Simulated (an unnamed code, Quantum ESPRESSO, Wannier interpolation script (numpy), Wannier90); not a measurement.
# Mn2N: anomalous Hall and Nernst conductivities from Wannier functions, part 2 of 3

Wanted: a Wannier model of Mn2N with spin–orbit coupling, checked against the run, and its Hall response.

Quantum ESPRESSO and Wannier90; PBEsol with U = 4 eV on Mn, plane waves, spinors with spin–orbit coupling; Wannier interpolation.

So far. Step 2 (The state with spin–orbit coupling): The run ends ferromagnetic, in the typed pattern.

## Step 7: Check of the interpolation

Level of this step: PBEsol+U plane-wave DFT on spinors with spin-orbit coupling, PseudoDojo norm-conserving fully relativistic potentials; Wannier interpolation (Wannier90).

Before any sum the model is held against the path.

w.win

```
(the same file with)
geninterp = true
```

Run with:

```bash
> OMP_NUM_THREADS=1 postw90.x w > geninterp.out
```

Log:

```text
[excerpt: banners, tables of k-points and intermediate centres left out]
                                    SYSTEM
                                    ------
                              Lattice Vectors (Ang)
                    a_1     2.824272   0.000000   0.000000
                    a_2    -1.412136   2.445891   0.000000
                    a_3     0.000000   0.000000   4.401665
                   Unit Cell Volume:      30.40609  (Ang^3)
                        Reciprocal-Space Vectors (Ang^-1)
                    b_1     2.224710   1.284437  -0.000000
                    b_2     0.000000   2.568874   0.000000
                    b_3     0.000000  -0.000000   1.427456
 *----------------------------------------------------------------------------*
 |   Site       Fractional Coordinate          Cartesian Coordinate (Ang)     |
 +----------------------------------------------------------------------------+
 | mn   1   0.33333   0.66667   0.24516   |   -0.00000   1.63059   1.07912    |
 | mn   2   0.66667   0.33333   0.75484   |    1.41214   0.81530   3.32255    |
 | n    1   0.00000   0.00000   0.50000   |    0.00000   0.00000   2.20083    |
 *----------------------------------------------------------------------------*
 *-------------------------------- POSTW90 -----------------------------------*
 |  Number of Wannier Functions               :                32             |
 |  Number of electrons per state             :                 1             |
 |  Scissor shift applied to conduction bands :             0.000             |
 |  Number of valence bands                   :       not defined             |
 |  Fermi energy (eV)                         :             0.000             |
 |  Output verbosity (1=low, 5=high)          :                 1             |
[... cut ...]
 *----------------------------------------------------------------------------*
 *----------------------------------------------------------------------------*
 *------------------------Generic Band Interpolation--------------------------*
 |  Compute Properties at given k-points      :                 T             |
 |  Calculate band gradients                  :                 F             |
 |  Write data into a single file             :                 T             |
 *----------------------------------------------------------------------------*
 *---------------------------------- K-MESH ----------------------------------*
 +----------------------------------------------------------------------------+
 |                    Distance to Nearest-Neighbour Shells                    |
 |                    ------------------------------------                    |
 |          Shell             Distance (Ang^-1)          Multiplicity         |
 |          -----             -----------------          ------------         |
 +----------------------------------------------------------------------------+
 | The b-vectors are chosen automatically                                     |
 | The following shells are used:                       1,  2                 |
 +----------------------------------------------------------------------------+
 |                        Shell   # Nearest-Neighbours                        |
 |                        -----   --------------------                        |
 |                          1               2                                 |
 |                          2               6                                 |
 +----------------------------------------------------------------------------+
 | Completeness relation is fully satisfied [Eq. (B1), PRB 56, 12847 (1997)]  |
 +----------------------------------------------------------------------------+
 |                  b_k Vectors (Ang^-1) and Weights (Ang^2)                  |
 |                  ----------------------------------------                  |
 |            No.         b_k(x)      b_k(y)      b_k(z)        w_b           |
 |            ---        --------------------------------     --------        |
 +----------------------------------------------------------------------------+
 |                           b_k Directions (Ang^-1)                          |
 |                           -----------------------                          |
 |            No.           x           y           z                         |
 |            ---        --------------------------------                     |
 +----------------------------------------------------------------------------+
 Reading restart information from file w.chk :
 written on   at 23:02:46 ... done
 *---------------------------------------------------------------------------*
 |                      Generic Band Interpolation routines                  |
 *---------------------------------------------------------------------------*
 |                                All done.                                  |
 *---------------------------------------------------------------------------*
 *===========================================================================*
 *===========================================================================*
 All done: postw90 exiting
```

Hardware: 1 MPI rank of Arm Neoverse V2, shared host.

Wannier model against the run's bands. Electronic bands along the path, in eV, zero at the Fermi level; # counts the bands kept:

| point | #10 | #11 | #12 | #13 | #14 | #15 | #16 | #17 |
| --- | --- | --- | --- | --- | --- | --- | --- | --- |
| Γ | -3.92 | -3.89 | -1.70 | 1.30 | 1.35 | 1.71 | 1.71 | 1.72 |
| halfway | -2.71 | -1.67 | -0.50 | -0.25 | 0.18 | 0.93 | 1.10 | 1.78 |
| M | -2.21 | -1.40 | -1.07 | -1.01 | -0.11 | 0.03 | 3.32 | 3.37 |
| halfway | -2.16 | -0.97 | -0.80 | -0.69 | -0.47 | -0.17 | 3.15 | 3.23 |
| K | -1.99 | -1.85 | -0.70 | -0.69 | -0.56 | 0.58 | 3.32 | 3.36 |
| halfway | -2.46 | -0.76 | -0.73 | -0.41 | 0.18 | 0.63 | 0.68 | 2.23 |
| Γ | -3.92 | -3.89 | -1.70 | 1.30 | 1.35 | 1.71 | 1.71 | 1.72 |
| halfway | -3.55 | -2.89 | -0.64 | 1.11 | 1.46 | 1.47 | 1.51 | 1.61 |
| A | -3.32 | -1.30 | 0.23 | 0.64 | 1.20 | 1.21 | 1.47 | 1.57 |
| halfway | -3.39 | -1.98 | -0.37 | 0.38 | 0.57 | 1.28 | 2.01 | 2.62 |
| L | -2.73 | -1.62 | -1.26 | -0.85 | 0.62 | 1.09 | 1.94 | 2.27 |

The same for DFT:

| point | #10 | #11 | #12 | #13 | #14 | #15 | #16 | #17 |
| --- | --- | --- | --- | --- | --- | --- | --- | --- |
| Γ | -3.92 | -3.89 | -1.70 | 1.30 | 1.35 | 1.71 | 1.71 | 1.72 |
| M | -2.20 | -1.42 | -1.11 | -1.03 | -0.17 | 0.00 | 3.13 | 3.31 |
| K | -1.99 | -1.86 | -0.67 | -0.66 | -0.58 | 0.64 | 3.25 | 3.26 |
| Γ | -3.92 | -3.89 | -1.70 | 1.30 | 1.35 | 1.71 | 1.71 | 1.72 |
| A | -3.32 | -1.38 | 0.22 | 0.51 | 1.20 | 1.21 | 1.49 | 1.58 |
| L | -2.76 | -1.64 | -1.29 | -0.80 | 0.57 | 1.11 | 1.90 | 2.20 |

Numbers from this step:

- miss along the path near the Fermi energy, r.m.s.: 0.0375 eV
- miss along the path near the Fermi energy, largest: 0.4838 eV

## Step 8: Hall conductivity by postw90

postw90 sums the same curvature point by point at zero temperature, here on a coarse mesh as a check of size and sign.

w.win

```
(the same file with)
berry = true
berry_task = ahc
berry_kmesh = 25 25 15
berry_curv_adpt_kmesh = 3
berry_curv_adpt_kmesh_thresh = 50
fermi_energy_min = 16.3659
fermi_energy_max = 18.3659
fermi_energy_step = 0.1
```

Run with:

```bash
> OMP_NUM_THREADS=1 mpirun -n 4 postw90.x w > ahc.out
```

Log:

```text
[excerpt: banners, tables of k-points and intermediate centres left out]
                                    SYSTEM
                                    ------
                              Lattice Vectors (Ang)
                    a_1     2.824272   0.000000   0.000000
                    a_2    -1.412136   2.445891   0.000000
                    a_3     0.000000   0.000000   4.401665
                   Unit Cell Volume:      30.40609  (Ang^3)
                        Reciprocal-Space Vectors (Ang^-1)
                    b_1     2.224710   1.284437  -0.000000
                    b_2     0.000000   2.568874   0.000000
                    b_3     0.000000  -0.000000   1.427456
 *----------------------------------------------------------------------------*
 |   Site       Fractional Coordinate          Cartesian Coordinate (Ang)     |
 +----------------------------------------------------------------------------+
 | mn   1   0.33333   0.66667   0.24516   |   -0.00000   1.63059   1.07912    |
 | mn   2   0.66667   0.33333   0.75484   |    1.41214   0.81530   3.32255    |
 | n    1   0.00000   0.00000   0.50000   |    0.00000   0.00000   2.20083    |
 *----------------------------------------------------------------------------*
 *-------------------------------- POSTW90 -----------------------------------*
 |  Number of Wannier Functions               :                32             |
 |  Number of electrons per state             :                 1             |
 |  Scissor shift applied to conduction bands :             0.000             |
 |  Number of valence bands                   :       not defined             |
 |  Fermi energy     :      21 steps from   16.366 to   18.366 eV             |
 |  Output verbosity (1=low, 5=high)          :                 1             |
[... cut ...]
 ==========     0.8218    -4.1436  -143.6784
 Fermi energy (ev):   17.3659
  Points triggering refinement:   40( 0.43%)
 AHC (S/cm)       x          y          z
 ==========    -1.0460    -1.1041  -118.4988
 Fermi energy (ev):   17.4659
  Points triggering refinement:   12( 0.13%)
 AHC (S/cm)       x          y          z
 ==========    -2.1180     8.5828  -102.9351
 Fermi energy (ev):   17.5659
  Points triggering refinement:   15( 0.16%)
 AHC (S/cm)       x          y          z
 ==========    71.4566   -44.1620  -142.6799
 Fermi energy (ev):   17.6659
  Points triggering refinement:   10( 0.11%)
 AHC (S/cm)       x          y          z
 ==========    -0.4926   -29.5179  -122.9575
 Fermi energy (ev):   17.7659
  Points triggering refinement:   22( 0.23%)
 AHC (S/cm)       x          y          z
 ==========    31.8845   -16.1794   -70.2786
 Fermi energy (ev):   17.8659
  Points triggering refinement:   29( 0.31%)
 AHC (S/cm)       x          y          z
 ==========   -12.8530   -15.0827   -91.2571
 Fermi energy (ev):   17.9659
  Points triggering refinement:    4( 0.04%)
 AHC (S/cm)       x          y          z
 ==========    -9.0909    -5.5795  -123.0567
 Fermi energy (ev):   18.0659
  Points triggering refinement:    6( 0.06%)
 AHC (S/cm)       x          y          z
 ==========    23.1532    -8.1512  -190.3581
 Fermi energy (ev):   18.1659
  Points triggering refinement:    9( 0.10%)
 AHC (S/cm)       x          y          z
 ==========     1.9465     3.5961  -177.0438
 Fermi energy (ev):   18.2659
  Points triggering refinement:   16( 0.17%)
 AHC (S/cm)       x          y          z
 ==========     5.8420     9.3939  -345.3479
 Fermi energy (ev):   18.3659
  Points triggering refinement:   24( 0.26%)
 AHC (S/cm)       x          y          z
 ==========    16.1748     5.8017  -314.4707
 *===========================================================================*
 *===========================================================================*
 All done: postw90 exiting
```

T = 0 K, mesh [25, 25, 15]. Anomalous Hall conductivity against shift of the Fermi energy, zero at the Fermi energy typed for the model:

| shift of the Fermi energy (eV) | yz (S/cm) | zx (S/cm) | xy (S/cm) |
| --- | --- | --- | --- |
| -1.000 | 2.3 | -15 | -119 |
| -0.900 | -16.5 | 38.1 | 23.9 |
| -0.800 | -17.1 | 6.5 | -95.9 |
| -0.700 | 19.8 | -38.4 | 79.8 |
| -0.600 | 9.8 | -37.4 | -144 |
| -0.500 | -8.1 | 0.1 | -284 |
| -0.400 | -9.6 | -35 | -537 |
| -0.300 | -0.8 | -1.3 | -222 |
| -0.200 | 26.6 | 2 | -155 |
| -0.100 | 0.8 | -4.1 | -144 |
| 0.000 | -1 | -1.1 | -118 |
| 0.100 | -2.1 | 8.6 | -103 |
| 0.200 | 71.5 | -44.2 | -143 |
| 0.300 | -0.5 | -29.5 | -123 |
| 0.400 | 31.9 | -16.2 | -70.3 |
| 0.500 | -12.9 | -15.1 | -91.3 |
| 0.600 | -9.1 | -5.6 | -123 |
| 0.700 | 23.2 | -8.2 | -190 |
| 0.800 | 1.9 | 3.6 | -177 |
| 0.900 | 5.8 | 9.4 | -345 |
| 1.000 | 16.2 | 5.8 | -314 |

The scan is centred on the Fermi energy typed for the model. At zero temperature and on this coarse mesh it is a rough check.

[end of part 2 of 3]

[Logs and program files are shortened in this print: banners, set-up blocks, solver, clock and traceback lines can be left out without a mark of their own.]

[Logs are printed without paths, hosts, clocks, repeated set-up lines and the standing remarks that a program may print on its own settings, such as how far it seeks lower states.]

[Hosts, paths, dates, database ids (printed as entryN), source tags and the programs' standing remarks are cut or masked in the printed files.]

[Where a cell is said to come from a database of computed structures, the database is the Materials Project.]

[Lattice constants of own cells that a recipe calls measured were typed without a cited source.]

[This study's Quantum ESPRESSO runs used version 7.5.]
